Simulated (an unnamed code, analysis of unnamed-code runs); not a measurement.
# The substitutional impurity Te_Si in Si (Fd-3m) at charge +1

One charge state (+1) of a substitutional impurity in Si (Fd-3m), run in a cell of 64 host atoms with 1 Si taken out and 1 Te put in.

Calculated with the unnamed code; plane-wave PAW DFT, PBE; relaxation and single points of a defect supercell at fixed charge in a uniform background.

### 1. Starting point

The cell holds 64 atoms: 63 Si and 1 Te. Cell: a = 10.940 Å, b = 10.940 Å, c = 10.940 Å, α = 90.0°, β = 90.0°, γ = 90.0°. It derives from Si (space group Fd-3m). Nearest the centre at fractional (0.500, 0.500, 0.500): Te57 at 0.00 Å, Si16 at 2.37 Å, Si38 at 2.37 Å, Si23 at 2.37 Å, Si61 at 2.37 Å, Si28 at 3.87 Å, Si19 at 3.87 Å, Si12 at 3.87 Å. The cell carries charge +1.

As a file:

```xyz
64
Lattice="10.9396 0.0000 0.0000 0.0000 10.9396 0.0000 0.0000 0.0000 10.9396" Properties=species:S:1:pos:R:3 pbc="T T T"
Si    0.0000    0.0000    0.0000
Si    0.0000    2.7349    2.7349
Si    2.7349    0.0000    2.7349
Si    2.7349    2.7349    0.0000
Si    1.3675    1.3675    1.3675
Si    1.3675    4.1024    4.1024
Si    4.1024    1.3675    4.1024
Si    4.1024    4.1024    1.3675
Si    0.0000    0.0000    5.4698
Si    0.0000    2.7349    8.2047
Si    2.7349    0.0000    8.2047
Si    2.7349    2.7349    5.4698
Si    1.3675    1.3675    6.8373
Si    1.3675    4.1024    9.5722
Si    4.1024    1.3675    9.5722
Si    4.1024    4.1024    6.8373
Si    0.0000    5.4698    0.0000
Si    0.0000    8.2047    2.7349
Si    2.7349    5.4698    2.7349
Si    2.7349    8.2047    0.0000
Si    1.3675    6.8373    1.3675
Si    1.3675    9.5722    4.1024
Si    4.1024    6.8373    4.1024
Si    4.1024    9.5722    1.3675
Si    0.0000    5.4698    5.4698
Si    0.0000    8.2047    8.2047
Si    2.7349    5.4698    8.2047
Si    2.7349    8.2047    5.4698
Si    1.3675    6.8373    6.8373
Si    1.3675    9.5722    9.5722
Si    4.1024    6.8373    9.5722
Si    4.1024    9.5722    6.8373
Si    5.4698    0.0000    0.0000
Si    5.4698    2.7349    2.7349
Si    8.2047    0.0000    2.7349
Si    8.2047    2.7349    0.0000
Si    6.8373    1.3675    1.3675
Si    6.8373    4.1024    4.1024
Si    9.5722    1.3675    4.1024
Si    9.5722    4.1024    1.3675
Si    5.4698    0.0000    5.4698
Si    5.4698    2.7349    8.2047
Si    8.2047    0.0000    8.2047
Si    8.2047    2.7349    5.4698
Si    6.8373    1.3675    6.8373
Si    6.8373    4.1024    9.5722
Si    9.5722    1.3675    9.5722
Si    9.5722    4.1024    6.8373
Si    5.4698    5.4698    0.0000
Si    5.4698    8.2047    2.7349
Si    8.2047    5.4698    2.7349
Si    8.2047    8.2047    0.0000
Si    6.8373    6.8373    1.3675
Si    6.8373    9.5722    4.1024
Si    9.5722    6.8373    4.1024
Si    9.5722    9.5722    1.3675
Te    5.4698    5.4698    5.4698
Si    5.4698    8.2047    8.2047
Si    8.2047    5.4698    8.2047
Si    8.2047    8.2047    5.4698
Si    6.8373    6.8373    6.8373
Si    6.8373    9.5722    9.5722
Si    9.5722    6.8373    9.5722
Si    9.5722    9.5722    6.8373
```

Screening for the image-charge correction: ε∞ = 12.98, ε0 = 12.98, from a response run on this crystal (DFPT, PBE) at that run's own cell.

The cell's shortest repeat is 10.9 Å.

The total moment is held at 1 μB.

### 2. Relaxation, PBE

Each atom starts 0.05 Å or so off its site in a random direction: a symmetric start keeps its symmetry, and would miss off-centre moves and Jahn–Teller distortions. Forces are taken at the zone centre alone. The cell holds 1 electron fewer than the neutral one, with a uniform background that keeps it neutral on the whole. The electron count is odd, so at least one spin is unpaired; this run locks the moment at 1 μB.

qp1_M1.relax_smeared/input.yaml reads:

```yaml
crystal:
  lattice:
    - [5.46982097, 0.0, 0.0]
    - [0.0, 5.46982097, 0.0]
    - [0.0, 0.0, 5.46982097]
  atoms:
    - { symbol: Si, position: [0.0, 0.0, 0.0] }
    - { symbol: Si, position: [0.0, 0.5, 0.5] }
    - { symbol: Si, position: [0.5, 0.0, 0.5] }
    - { symbol: Si, position: [0.5, 0.5, 0.0] }
    - { symbol: Si, position: [0.25, 0.25, 0.25] }
    - { symbol: Si, position: [0.25, 0.75, 0.75] }
    - { symbol: Si, position: [0.75, 0.25, 0.75] }
    - { symbol: Si, position: [0.75, 0.75, 0.25] }
  supercell: [2, 2, 2]
  defects: [{ substitution: { at: 56, symbol: Te } }]
total_charge: 1
basis:
  ecutwfc: 420
  xc_grid: 2
hamiltonian:
  xc: pbe
kpoints:
  mp_grid: { grid: [1, 1, 1] }
magnetization:
  spin_polarized: true
  initial_magnetization: 1
  spin_locking: { lock_magnetization: hard }
scf:
  occupations: { method: fermi_dirac, width: 0.01 }
  max_iter: 80
output:
  forces: true
  charged_corrections: { epsilon: 12.98, static_epsilon: 12.98 }
relax:
  f_tol: 0.01
  max_steps: 80
  random_displacement: { amplitude: 0.05, seed: 2971 }
checkpoint:
  write: "../qp1_M1.relax_smeared.run"
  compress: false
  write_wavefunctions: true
  write_every: 100000
```

Started as:

```console
$ dft run input.yaml --threads 4 --pin off --max-ram 8478MiB --backend cpu --events-out ev --progress --plain --runs-dir out
```

Numbers of over 12 decimals in the logs are rounded to 6 here.

What it wrote:

```text
[... repeated set-up lines and file paths are left out, and long positions are rounded to six places ...]
Engine: dft, aarch64-unknown-linux-gnu
Pseudopotentials: kind: paw
Pseudopotential: Si, paw, valence charge 4, recommended cutoff 420 eV (normal), Si.paw
Pseudopotential: Te, paw, valence charge 16, recommended cutoff 420 eV (normal), Te.paw
Functional definition: PBE
  parameter kappa = 0.804
  parameter beta = 0.066725
  exchange = pbe_x(kappa = kappa, mu = beta*pi^2/3)
  correlation = pbe_c(beta = beta)
Crystal: 64 atoms, lattice volume = 1309.210 Å³
Basis set: ecut = 420 eV, 25677 PW (Γ), exchange–correlation on 150×150×150 points (8 copies of the dense FFT grid, shifted against one another)
Bands: 198, of which v1, the nominal top of the filled ones, is band 134 counted from 1 (133 counted from 0)
Symmetry: 1 space group operations
k-points: 1
Non-local potential: Si, projectors of the file, l = 0: 2, l = 1: 2, l = 2: 2
Non-local potential: Te, projectors of the file, l = 0: 2, l = 1: 2, l = 2: 2, l = 3: 2
PAW form: soft (Blöchl's): semilocal exchange-correlation on the pseudo side does not see the compensation charge
PAW one-centre angular grid: Si, 110 points (default); XC on 64 Gauss nodes
PAW one-centre angular grid: Te, 590 points (default); XC on 64 Gauss nodes
Initial density: superposition of atomic densities (chi_scale 0.1, normalization cell)
Starting moments: Σ|m| = 1 μB on 64 of 64 sites
Initial wavefunctions: pseudopotential atomic-orbital guess
Functional: x = pbe(κ = 0.804, μ = 0.219515), c = pbe(β = 0.066725)
SCF iter   1: F=—  HF=-47039.111050 eV  |F-HF|=—  |Δ(HF+E_count)|=         —  Δρ=2.39e-2 (↑2.36e-2 ↓2.39e-2)  dr2=3.16e1  dr2_m=3.73e-3  M=1.000 μB ∫|m|=1.002 μB  β_m=0.30  ethr=3.10e-3  ⟨swp⟩=7.0  Hψ=1952  notcnv=0  defer=38
preconditioner: auto → Resta (q_TF=auto, 2.093 Å⁻¹)  ε∞=5.2  [insulator: Δε(μ)=0.048 eV  Ē_g=8.057 eV  σ=0.010 eV  W_gap=0.83  n_scr=202 (ndim 8)  ℏωp=16.5 eV  f_vac=0.000  D(μ)=15.41/eV (n_scr^D=80)  ε∞_Penn≈5.2]
spin=Collinear: Resta preconditioning applied to the charge; magnetization (m = ρ↑ − ρ↓) channel mixes plain (no charge-response kernel on spin).
SCF iter   2: F=—  HF=-47035.795843 eV  |F-HF|=—  |Δ(HF+E_count)|=    3.32e0  Δρ=1.79e-2 (↑1.77e-2 ↓1.79e-2)  dr2=1.73e1  dr2_m=2.89e-3  M=1.000 μB ∫|m|=1.009 μB  β_m=0.65  ethr=3.10e-3  ⟨swp⟩=1.0  Hψ=456  notcnv=0  defer=54
SCF iter   3: F=—  HF=-47031.887066 eV  |F-HF|=—  |Δ(HF+E_count)|=    3.91e0  Δρ=1.49e-3 (↑1.48e-3 ↓1.49e-3)  dr2=1.68e-1  dr2_m=9.36e-5  M=1.000 μB ∫|m|=1.153 μB  β_m=0.73  ethr=3.10e-3  ⟨swp⟩=4.0  Hψ=546  notcnv=0  defer=54
SCF iter   4: F=—  HF=-47031.984144 eV  |F-HF|=—  |Δ(HF+E_count)|=   9.71e-2  Δρ=7.05e-4 (↑7.05e-4 ↓7.02e-4)  dr2=2.95e-2  dr2_m=2.74e-5  M=1.000 μB ∫|m|=1.159 μB  β_m=0.86  ethr=6.31e-5  ⟨swp⟩=2.5  Hψ=745  notcnv=0  defer=108
SCF iter   5: F=—  HF=-47032.024279 eV  |F-HF|=—  |Δ(HF+E_count)|=   4.01e-2  Δρ=1.28e-4 (↑1.28e-4 ↓1.24e-4)  dr2=1.96e-3  dr2_m=1.44e-6  M=1.000 μB ∫|m|=1.164 μB  β_m=0.91  ethr=1.10e-5  ⟨swp⟩=3.0  Hψ=586  notcnv=0  defer=108
SCF iter   6: F=—  HF=-47032.025530 eV  |F-HF|=—  |Δ(HF+E_count)|=   1.25e-3  Δρ=3.05e-5 (↑3.05e-5 ↓2.90e-5)  dr2=9.27e-5  dr2_m=2.38e-7  M=1.000 μB ∫|m|=1.166 μB  β_m=0.92  ethr=7.35e-7  ⟨swp⟩=2.0  Hψ=576  notcnv=0  defer=108
SCF iter   7: F=—  HF=-47032.025619 eV  |F-HF|=—  |Δ(HF+E_count)|=   8.82e-5  Δρ=9.90e-6 (↑9.90e-6 ↓8.26e-6)  dr2=1.41e-5  dr2_m=6.96e-8  M=1.000 μB ∫|m|=1.166 μB  β_m=0.87  ethr=3.47e-8  ⟨swp⟩=2.0  Hψ=556  notcnv=0  defer=108
SCF iter   8: F=-47032.025623 eV  HF=-47032.025623 eV  |F-HF|=5.45e-7  |Δ(HF+E_count)|=   3.90e-6  Δρ=2.43e-6 (↑2.43e-6 ↓2.41e-6)  dr2=4.82e-7  dr2_m=1.89e-9  M=1.000 μB ∫|m|=1.166 μB  ethr=9.36e-10  ⟨swp⟩=4.5  Hψ=1196  notcnv=0
SCF 1 converged in 8 iterations: F = -47032.025623 eV  dr2 = 4.82e-7
  greatest PAW one-centre occupation: 0.998 electrons in one spin orbital (limit 2), on the Te atom at site 56 (counted from 0), in its partial waves of l = 2
relax step   1: F+E_penalty+E_count = -47032.02562305 eV  Δ(F+E_penalty+E_count) = +0.000e0 eV  max|allowed force component| = 2.503e0 eV/Å  Δτ_max = 0.0000 Å  (8 SCF iters, dr2 threshold 2.50e-6 eV, accepted)
[... the SCF cycles and remarks between the steps are left out from here to the last step ...]
relax step   2: F+E_penalty+E_count = -47034.36782011 eV  Δ(F+E_penalty+E_count) = -2.342e0 eV  max|allowed force component| = 6.912e-1 eV/Å  Δτ_max = 0.1949 Å  (6 SCF iters, dr2 threshold 1.00e-4 eV, accepted)
relax step   3: F+E_penalty+E_count = -47034.62160084 eV  Δ(F+E_penalty+E_count) = -2.538e-1 eV  max|allowed force component| = 6.267e-2 eV/Å  Δτ_max = 0.1142 Å  (5 SCF iters, dr2 threshold 2.99e-5 eV, accepted)
relax step   4: F+E_penalty+E_count = -47034.62583768 eV  Δ(F+E_penalty+E_count) = -4.237e-3 eV  max|allowed force component| = 2.275e-2 eV/Å  Δτ_max = 0.0178 Å  (6 SCF iters, dr2 threshold 2.45e-7 eV, accepted)
SCF iter   1: F=—  HF=-47034.627020 eV  |F-HF|=—  |Δ(HF+E_count)|=         —  Δρ=9.55e-5 (↑9.29e-5 ↓9.55e-5)  dr2=3.63e-4  dr2_m=8.33e-7  M=1.000 μB ∫|m|=1.186 μB  β_m=0.30  ethr=1.60e-6  ⟨swp⟩=5.0  Hψ=926  notcnv=0  defer=118
SCF iter   2: F=—  HF=-47034.627002 eV  |F-HF|=—  |Δ(HF+E_count)|=   1.85e-5  Δρ=7.02e-5 (↑6.83e-5 ↓7.02e-5)  dr2=1.84e-4  dr2_m=5.01e-7  M=1.000 μB ∫|m|=1.186 μB  β_m=0.65  ethr=1.36e-7  ⟨swp⟩=1.0  Hψ=456  notcnv=0  defer=118
SCF iter   3: F=—  HF=-47034.626968 eV  |F-HF|=—  |Δ(HF+E_count)|=   3.40e-5  Δρ=7.11e-6 (↑6.93e-6 ↓7.11e-6)  dr2=2.20e-6  dr2_m=2.45e-8  M=1.000 μB ∫|m|=1.186 μB  β_m=0.75  ethr=6.88e-8  ⟨swp⟩=2.0  Hψ=399  notcnv=0  defer=118
SCF iter   4: F=—  HF=-47034.626356 eV  |F-HF|=—  |Δ(HF+E_count)|=   6.11e-4  Δρ=1.51e-6 (↑1.49e-6 ↓1.51e-6)  dr2=1.31e-7  dr2_m=3.12e-9  M=1.000 μB ∫|m|=1.186 μB  β_m=0.84  ethr=8.25e-10  ⟨swp⟩=2.0  Hψ=535  notcnv=0  defer=118
iter 5 did not close the SCF: its close was put off for a magnetic moment that had not settled (scf_convergence_deferred on its scf_iter line)
SCF iter   5: F=-47034.626356 eV  HF=-47034.626356 eV  |F-HF|=5.88e-9  |Δ(HF+E_count)|=   7.16e-8  Δρ=5.31e-7 (↑5.31e-7 ↓4.76e-7)  dr2=1.79e-8  dr2_m=4.58e-10  M=1.000 μB ∫|m|=1.186 μB  β_m=0.90  ethr=3.75e-11  ⟨swp⟩=4.0  Hψ=1171  notcnv=0
SCF iter   6: F=-47034.626357 eV  HF=-47034.626357 eV  |F-HF|=5.38e-10  |Δ(HF+E_count)|=   1.23e-8  Δρ=1.23e-7 (↑1.23e-7 ↓1.21e-7)  dr2=1.39e-9  dr2_m=1.75e-11  M=1.000 μB ∫|m|=1.186 μB  ethr=6.71e-12  ⟨swp⟩=1.0  Hψ=949  notcnv=0
SCF 5 converged in 6 iterations: F = -47034.626357 eV  dr2 = 1.39e-9
relax step   5: F+E_penalty+E_count = -47034.62635650 eV  Δ(F+E_penalty+E_count) = -5.188e-4 eV  max|allowed force component| = 1.309e-3 eV/Å  Δτ_max = 0.0049 Å  (6 SCF iters, accepted)
NSCF: frozen V_eff on 1 k-points
the band table was solved once a step of the walk had ended and its energy, with any forces and stress, was formed, with the checks that follow a solve (2253 applications of the Hamiltonian). They found nothing against the state; [...]
SCF converged after 6 iterations
Stability checked in part: among states of this total moment the steps that led to this state did not find it unstable. No probe was made; neither looks for a lower state of another moment (fixed_total_moment; see scf.lower_state_search)
Magnetization: 1.0000 μB (134.0000 up, 133.0000 down)
Absolute magnetization: 1.1852 μB (∫|ρ↑−ρ↓|, with the PAW one-centre terms)
Spin contamination: 0.0024 ħ² per cell (⟨S²⟩ above its minimum at these occupations)
Per-site moments (μB) at R_I (Å): [(0.000549451, 0.978331), (0.000517141, 0.974089), (0.000516746, 0.974079), [... 61 left out ...]
Free energy (F): -47034.626357 eV
Harris-Foulkes:  -47034.626357 eV  (|F-HF|=5.38e-10)
Internal energy: -47034.626356 eV  (E = F + TS)
E sigma→0 (E₀):  -47034.626356 eV
Entropy (-TS):   -0.000000 eV (-0.000 meV/atom)
Fermi energy:    6.421659 (↑ 6.610462, ↓ 6.345102) eV
--- Per-component energies (eV) ---
  E_band       = -9.321474
  E_kinetic    = 2721.958913
  E_local      = -3844.165228  (includes V_loc(G=0)·N_el)
  E_nonlocal   = 1316.126465
  E_hartree    = 1684.713120
  E_xc         = -3588.977406
  E_vxc        = -3033.753980  (∫ρ·V_xc dr)
  E_paw        = -36970.228208  (= ΣΔE_a)
  E_vpaw       = -538.913735  (= ΣTr[D̂ρ^β])
  E_aug_tail   = 0.000172  (compensation charges beyond the density's cutoff)
  E_ewald      = -8354.054184
  E_smearing   = -0.000000  (= −TS)
  E_closure    = 0.000000  (closes the sum)
  E_deformation_potential = 12.458467  (in the stress; not in F)
  Σ components = -47034.626357   (vs F -47034.626357, Δ=0.00e0)
--- Forces (eV/Å), atoms counted from 1 ---
  atom   1  Si    -0.00046087     0.00027815     0.00124780
  atom   2  Si     0.00016700    -0.00049073    -0.00029245
  [... 9 atoms left out ...]
  atom  12  Si     0.00003878    -0.00037804    -0.00003707
  [... 3 atoms left out ...]
  atom  16  Si    -0.00051764    -0.00112109    -0.00010373
  [... 2 atoms left out ...]
  atom  19  Si     0.00008758     0.00010299    -0.00011900
  [... 3 atoms left out ...]
  atom  23  Si    -0.00005839    -0.00002947    -0.00073767
  [... 4 atoms left out ...]
  atom  28  Si    -0.00010935     0.00026791     0.00030721
  [... 9 atoms left out ...]
  atom  38  Si    -0.00035179     0.00003452     0.00025905
  [... 3 atoms left out ...]
  atom  42  Si    -0.00064866     0.00040222    -0.00019037
  [... 1 atom left out ...]
  atom  44  Si     0.00082198    -0.00035582     0.00063491
  [... 12 atoms left out ...]
  atom  57  Te     0.00130922     0.00100422     0.00101502
  [... 3 atoms left out ...]
  atom  61  Si    -0.00015267    -0.00011391    -0.00051527
  [... 3 atoms left out ...]
  max |Σ_I F_I| component: 5.34e-6 eV/Å
--- Charged-cell corrections in eV (Makov–Payne, q = +1.000 e, ε = 12.980) ---
  F (periodic)     = -47034.626357  (uncorrected; the corrections below are reported, never added to it)
  E_corr1          = +0.143863  (monopole, q²α_M/2εL)
  F Makov-Payne    = -47034.482494  (F + E_corr1; no measured alignment; for a localised charge, not one spread in a band: unchecked)
  no potential alignment in this run, which stands beside a crystal: run the host's input off dft write-host-input, and read the two finished runs by dft place-levels (neither reads a slab, a wire or a sheet, whose cell leaves a vacuum)
--- Band table (eV) ---
  k-point 0 ↑: bands = ["-31.4333", "-31.4333", "-31.4333", "-31.4267", [... 190 left out ...] "10.7817", "10.9364", "10.9364", "10.9383"]
  k-point 0 ↓: bands = ["-31.4205", "-31.4204", "-31.4204", "-31.4138", [... 190 left out ...] "10.8526", "10.9462", "10.9463", "10.9556"]
--- Relaxed structure (5 steps of the walk, 5 accepted, 0 SCFs on fresh bases) ---
  F+E_penalty+E_count = -47034.62635650 eV   max|allowed force component| = 1.309e-3 eV/Å
  atoms:
    - { symbol: Si, position: [0.000144, 0.000404, 2.169576880378838e-5] }
    - { symbol: Si, position: [-2.0321270410433144e-5, 0.250192, 0.249819] }
    [... 9 atoms left out ...]
    - { symbol: Si, position: [0.246787, 0.247059, 0.498170] }
    [... 3 atoms left out ...]
    - { symbol: Si, position: [0.358842, 0.359103, 0.641363] }
    [... 2 atoms left out ...]
    - { symbol: Si, position: [0.246790, 0.498518, 0.246664] }
    [... 3 atoms left out ...]
    - { symbol: Si, position: [0.358801, 0.641737, 0.358715] }
    [... 4 atoms left out ...]
    - { symbol: Si, position: [0.246787, 0.753773, 0.501937] }
    [... 9 atoms left out ...]
    - { symbol: Si, position: [0.641485, 0.359066, 0.358673] }
    [... 3 atoms left out ...]
    - { symbol: Si, position: [0.502041, 0.247035, 0.753389] }
    [... 1 atom left out ...]
    - { symbol: Si, position: [0.753496, 0.247068, 0.501925] }
    [... 12 atoms left out ...]
    - { symbol: Te, position: [0.500135, 0.500384, 0.499988] }
    [... 3 atoms left out ...]
    - { symbol: Si, position: [0.641458, 0.641718, 0.641350] }
    [... 3 atoms left out ...]
```

Run time: 67 s. Hardware: 4 threads of Arm Neoverse V2, shared host; peak memory 1.7 GiB; 4.2 min of CPU time.

Step by step:

```csv
step,energy less that of the first step (eV),largest force component (eV/Å)
1,0.0000,2.5031
2,-2.3422,0.6912
3,-2.5960,0.0627
4,-2.6002,0.0228
5,-2.6007,0.0013
```

The atoms that moved most (Å, from the sites as typed, ahead of the random displacement, the mean shift of all atoms taken out):

```
atom      dx      dy      dz  length
Si38   0.179  -0.179  -0.179   0.310
Si23  -0.179   0.179  -0.178   0.309
Si61   0.178   0.178   0.179   0.309
Si16  -0.178  -0.178   0.179   0.309
Si42   0.021  -0.037   0.037   0.056
Si34  -0.021  -0.037  -0.037   0.056
Si28  -0.037   0.037   0.021   0.056
Si51   0.037   0.021  -0.037   0.056
```

The largest force component ends at 0.0013 eV/Å, within the tolerance of 0.01 eV/Å. The energy fell by 2.60 eV, counted from the randomly displaced start.

Neighbours of Te57 at the end:

| atom | distance (Å) |
| --- | --- |
| Si16 | 2.678 |
| Si23 | 2.678 |
| Si38 | 2.678 |
| Si61 | 2.678 |
| Si34 | 3.919 |
| Si19 | 3.919 |
| Si12 | 3.919 |
| Si50 | 3.919 |
| Si44 | 3.919 |
| Si51 | 3.920 |
| Si28 | 3.920 |
| Si27 | 3.920 |
| Si42 | 3.920 |
| Si60 | 3.920 |
| Si59 | 3.920 |
| Si58 | 3.920 |

(Continued in part 2 of 2.)

[Logs are printed without paths, hosts, clocks, repeated set-up lines and the standing remarks that a program may print on its own settings, such as how far it seeks lower states.]

[Hosts, paths, dates, database ids (printed as entryN), source tags and the programs' standing remarks are cut or masked in the printed files.]

[A defect's name tells the site on which it was built; relaxed atoms can leave that site.]

[For some hosts the program warned that the k-mesh of the response run may be too coarse for force constants and the static dielectric constant; such warnings are not shown here.]
